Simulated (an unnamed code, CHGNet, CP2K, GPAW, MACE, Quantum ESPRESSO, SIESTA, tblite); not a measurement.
## Codes compared on glassy 86SiO2-5SrO-5ZnO-5MgO (mol %) (63 atoms)

Aim: run glassy 86SiO2-5SrO-5ZnO-5MgO (mol %) (63 atoms) in several programs and set results side by side. A plane-wave run serves as the reference.

Calculated with Quantum ESPRESSO 7.5; Kohn-Sham DFT, PBE, SSSP efficiency 1.3.0 pseudopotentials, plane waves.

## (1) Starting point

The cell holds 63 atoms: 19 Si, 1 Sr, 1 Zn, 1 Mg and 41 O. Its edges and angles: a = 9.658 Å, b = 9.658 Å, c = 9.658 Å, α = 90.0°, β = 90.0°, γ = 90.0°. 63 atoms (19 Si, 1 Sr, 1 Zn, 1 Mg, 41 O) placed at random at 2.44 g/cm³, melted at 4000 K for 10 ps at fixed volume with the Morse and Coulomb pair potential with partial charges (Pedone, Malavasi, Menziani, Cormack and Segre, J. Phys. Chem. B 110, 11780 (2006)). Quenched from 4000 K to 300 K at 50 K/ps and fixed volume, held 10 ps at zero pressure. Then every atom was moved at random, 0.05 Å r.m.s. a Cartesian component.

## (2) The reference run

pw.in reads:

```
&control
  calculation = 'scf'
  pseudo_dir = './pseudo'
  outdir = './tmp'
  disk_io = 'none'
  tprnfor = .true.
  tstress = .true.
/
&system
  ibrav = 0
  nat = 63
  ntyp = 5
  ecutwfc = 60
  ecutrho = 480
  nosym = .true.
  occupations = 'smearing'
  smearing = 'fd'
  degauss = 0.003675
/
&electrons
  conv_thr = 3.2e-07
  electron_maxstep = 100
  mixing_beta = 0.4
  mixing_mode = 'plain'
  diagonalization = 'david'
/
ATOMIC_SPECIES
Si 28.085 Si.upf
Sr 87.620 Sr.upf
Zn 65.380 Zn.upf
Mg 24.305 Mg.upf
O 15.999 O.upf
CELL_PARAMETERS angstrom
9.65803 0.00000 0.00000
0.00000 9.65803 0.00000
0.00000 0.00000 9.65803
ATOMIC_POSITIONS crystal
Si 0.59793 0.17999 0.24857
Si 0.81804 0.77629 0.57151
Si 0.35836 0.01001 0.08947
Si 0.28479 0.52112 0.05350
Si 0.11993 0.25108 0.14843
Si 0.53216 0.40163 0.44471
Si 0.69904 0.63452 0.10186
Si 0.81864 0.31374 0.04858
Si 0.49778 0.04138 0.82102
Si 0.46253 0.36841 0.85483
Si 0.35441 0.92263 0.53659
Si 0.61246 0.63729 0.78663
[... 47 atom lines left out ...]
O 0.94650 0.94509 0.01073
O 0.49783 0.20893 0.85081
O 0.70070 0.22484 0.11974
O 0.96431 0.24781 0.10660
K_POINTS gamma
```

Run with:

```sh
$ OMP_NUM_THREADS=1 mpirun -np 2 pw.x -in pw.in > output.txt
```

Output:

```text
Program PWSCF
     gamma-point specific algorithms are used
     Parallelization info
     sticks:   dense  smooth     PW     G-vecs:    dense   smooth      PW
     Min        6368    3179    798               540087   190957   23914
     Max        6369    3182    799               540088   190958   23919
     Sum       12737    6361   1597              1080175   381915   47833
     bravais-lattice index     =            0
     lattice parameter (alat)  =      18.2510  a.u.
     unit-cell volume          =    6079.4214 (a.u.)^3
     number of atoms/cell      =           63
     number of atomic types    =            5
     number of electrons       =       354.00
     number of Kohn-Sham states=          212
     kinetic-energy cutoff     =      60.0000  Ry
[... lines left out ...]
     scf convergence threshold =      3.2E-07
[... lines left out ...]
     number of k points=     1  Fermi-Dirac smearing, width (Ry)=  0.0037
[... lines left out ...]
     total energy              =   -2491.97007495 Ry
[... lines left out ...]
     total energy              =   -2496.05252190 Ry
[... lines left out ...]
     total energy              =   -2496.10216285 Ry
[... lines left out ...]
     total energy              =   -2496.13172272 Ry
[... lines left out ...]
     total energy              =   -2496.13172294 Ry
[... lines left out ...]
   -16.4635 -16.4068 -16.2680 -16.1814 -16.0956 -16.0417 -15.9390 -15.8584
[...]
9.9188   9.9796  10.0950  10.2334  10.3782  10.5492  10.5608  10.6150
    10.7433  10.8220  10.8804  10.9912  10.9955  11.0616  11.1427  11.1487
    11.1728  11.2808  11.3862  11.4421
     the Fermi energy is     4.9167 ev
!    total energy              =   -2496.13172306 Ry
     estimated scf accuracy    <          6.3E-09 Ry
     smearing contrib. (-TS)   =      -0.00000000 Ry
     internal energy E=F+TS    =   -2496.13172306 Ry
     The total energy is F=E-TS. E is the sum of the following terms:
     one-electron contribution =   -1625.02936603 Ry
     hartree contribution      =     989.43189396 Ry
     xc contribution           =    -492.81144230 Ry
     ewald contribution        =    -947.05023879 Ry
     one-center paw contrib.   =    -420.67256990 Ry
     convergence has been achieved in  12 iterations
     negative rho (up, down):  6.596E-02 0.000E+00
     Forces acting on atoms (cartesian axes, Ry/au):
     atom    1 type  1   force =     0.02881479   -0.02054248   -0.12460863
     atom    2 type  1   force =    -0.11583597   -0.23868895   -0.03430942
     atom    3 type  1   force =    -0.18308162    0.08687416    0.19143300
[...]
atom   62 type  5   force =    -0.06185118   -0.03332390    0.03465409
     atom   63 type  5   force =    -0.07149961    0.00417151    0.01041241
     Total force =     1.434467     Total SCF correction =     0.000189
     Computing stress (Cartesian axis) and pressure
     negative rho (up, down):  6.596E-02 0.000E+00
          total   stress  (Ry/bohr**3)                   (kbar)     P=       57.97
   0.00037531   0.00006025   0.00004262           55.21        8.86        6.27
   0.00006025   0.00043542  -0.00002332            8.86       64.05       -3.43
   0.00004262  -0.00002332   0.00037148            6.27       -3.43       54.65
     Message from routine punch:
     Nothing written, as per user request (disk_io='none')
```

Run time: 3.3 min. Hardware: 2 MPI ranks of Arm Neoverse V1, shared host; peak memory 2.6 GiB.

Banners, paths, timers and routine set-up lines are dropped from the logs unmarked, and long logs keep their key lines alone; longer cuts are marked.

Numbers from this run:

| Property | Result |
| --- | --- |
| r.m.s. force component | 2.683 eV/Å |
| longest force | 12.65 eV/Å |
| pressure | 5.797 GPa |
| gap (highest filled to lowest empty level) | 2.472 eV |

## (3) The other programs

The programs:
- CHGNet: machine-learned potential, published weights.
- CP2K 2026.2: Gaussian basis with GTH pseudopotentials and a plane-wave density; labels give functional, basis (MOLOPT sets; SR short-range, UZH the newer set with its own potentials), grid cutoff/relative cutoff and solver (OT: orbital transformation; TRS4, TC2, SIGN: linear-scaling purification with its sparsity filter), or its built-in tight binding.
- GPAW 26.7.0: PAW with atomic orbitals (LCAO), plane waves or a real-space grid of spacing h.
- MACE: machine-learned potential, published weights.
- SIESTA 5.4.2: numerical atomic orbitals, whose automatically made sets are far from complete, with PseudoDojo norm-conserving potentials that we converted to its format (checked against plane waves on the same files for H, C, O, Si, Ge and Ca alone); labels give functional, basis size, energy shift and mesh cutoff.
- tblite 0.8.0: extended tight binding, driven from Python.

All use the same cell and atoms; the electronic-structure runs use the same k-mesh, and an electronic temperature of 580 K (0.05 eV) where levels are smeared.

Differences are against the plane-wave reference, forces as r.m.s. over components; share is that over the reference's r.m.s. force, slope the least-squares factor from reference forces to these. Total energies of different programs have different zeros and aren't compared.

```csv
run,"Δ force, r.m.s. (meV/Å)",share (%),slope,Δ pressure (GPa),Δ gap (eV),cores,CPU time,memory (GiB)
reference,-,-,-,-,-,2,6.6 min,2.6
CHGNet 0.3.0 potential,183,6.82,0.980,-0.138,-,1,-,-
"CP2K PBE, DZVP-MOLOPT-SR, 1200/50 Ry, TRS4 filter 1e-03, SCF 1e-04 (coarse)",330,12.3,0.958,0.453,-,2,-,-
"CP2K PBE, DZVP-MOLOPT-SR, 1200/50 Ry, diagonalisation",148,5.53,0.972,-0.232,-0.0302,2,-,-
"CP2K PBE, DZVP-MOLOPT-SR, 420/50 Ry, diagonalisation (coarse)",463,17.3,0.969,-0.229,-0.0429,2,-,-
"GPAW PBE, LCAO dzp, h 0.18 Å",352,13.1,1.079,-,-0.202,1,-,-
"GPAW PBE, LCAO dzp, h 0.25 Å (coarse)",372,13.9,1.079,-,-0.209,1,-,-
"GPAW PBE, LCAO sz(dzp), h 0.18 Å (coarse)",1029,38.4,1.190,-,-0.501,1,-,-
"GPAW PBE, LCAO szp(dzp), h 0.18 Å (coarse)",358,13.4,1.066,-,-0.404,1,-,-
MACE MP-0b3 medium potential,111,4.13,0.979,-0.351,-,1,-,-
MACE MPA-0 medium potential,105,3.90,0.985,-0.304,-,1,-,-
"SIESTA PBE, DZP, shift 0.01 Ry, mesh 500 Ry",239,8.92,1.028,2.02,-0.154,2,-,-
tblite GFN1-xTB,656,24.4,0.868,2.81,-,1,-,-
```

Rows marked coarse were listed beforehand as settings not expected to be converged; some can still land near the reference.

CPU time is summed over cores on a shared host, where runs went side by side, so it is rough. Memory under MPI is the largest rank's times the ranks.

Runs without a result: CP2K GFN1-xTB, diagonalisation (not converged, the SCF not settling).

Mean charges by element (e), by run and scheme:

```csv
run,scheme,Si,Sr,Zn,Mg,O
"CP2K PBE, DZVP-MOLOPT-SR, 1200/50 Ry, diagonalisation",Mulliken,+0.84,+1.38,+0.87,+1.35,-0.48
"CP2K PBE, DZVP-MOLOPT-SR, 1200/50 Ry, diagonalisation",Hirshfeld,+0.53,+0.69,+0.59,+0.70,-0.30
"SIESTA PBE, DZP, shift 0.01 Ry, mesh 500 Ry",Hirshfeld,+0.40,+0.74,+0.90,+0.64,-0.24
tblite GFN1-xTB,Mulliken,+0.88,-1.88,+1.04,+0.80,-0.41
```

Within one program, basis, potentials and functional, energies share a zero. Each run against its twin at the usual cutoff or grid and solver:

```csv
run,twin,Δ energy (meV/atom),"Δ force, r.m.s. (meV/Å)"
"CP2K PBE, DZVP-MOLOPT-SR, 1200/50 Ry, TRS4 filter 1e-03, SCF 1e-04","DZVP-MOLOPT-SR, 1200/50 Ry, diagonalisation",61.0,329
"CP2K PBE, DZVP-MOLOPT-SR, 420/50 Ry, diagonalisation","DZVP-MOLOPT-SR, 1200/50 Ry, diagonalisation",-1.88,426
"GPAW PBE, LCAO dzp, h 0.25 Å","LCAO dzp, h 0.18 Å",282,144
```

A second geometry, displaced anew (every atom was moved at random, 0.08 Å r.m.s. a Cartesian component), gives an energy difference that all programs can be tested on. The reference puts it at 218.8 meV/atom.

```csv
run,energy less the first geometry's (meV/atom),error (meV/atom),force share at the second geometry (%)
"CP2K PBE, DZVP-MOLOPT-SR, 1200/50 Ry, diagonalisation",212.0,-6.83,5.43
CHGNet 0.3.0 potential,217.5,-1.31,5.89
MACE MPA-0 medium potential,216.1,-2.72,4.04
tblite GFN1-xTB,210.9,-7.91,15.1
MACE MP-0b3 medium potential,216.4,-2.43,4.27
"SIESTA PBE, DZP, shift 0.01 Ry, mesh 500 Ry",225.0,6.15,5.69
"GPAW PBE, LCAO dzp, h 0.18 Å",231.8,12.9,9.55
"CP2K PBE, DZVP-MOLOPT-SR, 1200/50 Ry, TRS4 filter 1e-03, SCF 1e-04",237.9,19.0,11.8
"GPAW PBE, LCAO sz(dzp), h 0.18 Å",237.7,18.9,23.9
"CP2K PBE, DZVP-MOLOPT-SR, 420/50 Ry, diagonalisation",210.8,-8.06,11.7
"GPAW PBE, LCAO dzp, h 0.25 Å",233.0,14.2,9.73
"GPAW PBE, LCAO szp(dzp), h 0.18 Å",224.8,5.97,8.44
```

## (4) Outcome

```json
{
  "reference r.m.s. force component": "2.68 eV/Å",
  "nearest in forces": "MACE MPA-0 medium potential, 3.9 %",
  "farthest in forces": "GPAW PBE, LCAO sz(dzp), h 0.18 Å (coarse), 38 %"
}
```

**Reading.** The PBE runs in local orbitals, coarse settings apart, differ by 5.5 % (CP2K PBE, DZVP-MOLOPT-SR, 1200/50 Ry, diagonalisation) to 13 % (GPAW PBE, LCAO dzp, h 0.18 Å); basis, grid and potentials can all enter. Tight binding differs by 24 % (tblite GFN1-xTB); it is another model, with fitted parameters of its own, and the xTB methods hold dispersion. Machine-learned potentials differ by 3.9 % (MACE MPA-0 medium potential) to 6.8 % (CHGNet 0.3.0 potential); they were trained on other programs' data. Runs with settings chosen to be coarse differ by 12 % (CP2K PBE, DZVP-MOLOPT-SR, 1200/50 Ry, TRS4 filter 1e-03, SCF 1e-04) to 38 % (GPAW PBE, LCAO sz(dzp), h 0.18 Å), their programs' other errors included. GPAW PBE, LCAO sz(dzp), h 0.18 Å stiffens the forces by a factor of 1.19 while following their directions (correlation 0.963); the slopes of the 4 GPAW runs lie between 1.07 and 1.19. At the same functional, gaps differ from the reference's 2.47 eV by between -0.50 and -0.03 eV. In pressure, SIESTA PBE, DZP, shift 0.01 Ry, mesh 500 Ry misses by +2.0 GPa, at the same functional. Charges hang on model, scheme and program or settings: among these rows the mean for Sr runs from -1.88 to +1.38 e, even in sign. The energy difference between the two geometries, 219 meV/atom in the reference, is met best by CHGNet 0.3.0 potential (-1.31) and worst by CP2K PBE, DZVP-MOLOPT-SR, 1200/50 Ry, TRS4 filter 1e-03, SCF 1e-04 (coarse) (+19) and GPAW PBE, LCAO sz(dzp), h 0.18 Å (coarse) (+18.9). In the reference: filled and empty levels are parted by 2.47 eV (on the run's k-points); a semilocal functional tends to put such gaps too low. In a disordered cell it changes from sample to sample, and tail or defect levels can set it. Periodic xTB results under one method name differ between programs and library versions. Forces of 2.7 eV/Å r.m.s. are well above thermal ones: they come largely from the bond lengths of the classical model and from the random displacements, and they dominate the comparison. The potentials hold different valence shells: 354 electrons in the reference, 362 in SIESTA; this bears on differences. The reference's pressure holds the uncorrected Pulay stress of its 60 Ry basis, so small pressure differences, and their order, may be the reference's own error. Machine-learned potentials mimic data converged in k, so the reference's own k-point error enters their differences. The quench rate of 50 K/ps is many orders above laboratory rates, so the cell is likely richer in defects and strain than a real sample. The network of bonds at the start is that of the classical potential that made the cell, and needn't be the one that DFT or experiment would give. The electronic-structure runs sample only Γ, in a cell whose shortest periodic width is 10 Å.

[Also dropped from logs without a mark: logging warnings of Python, and SIESTA's first energy breakdown and zero terms.]

[Logs are printed without paths, hosts, clocks, repeated set-up lines and the standing remarks that a program may print on its own settings, such as how far it seeks lower states.]

[Hosts, paths, dates, database ids (printed as entryN), source tags and the programs' standing remarks are cut or masked in the printed files.]
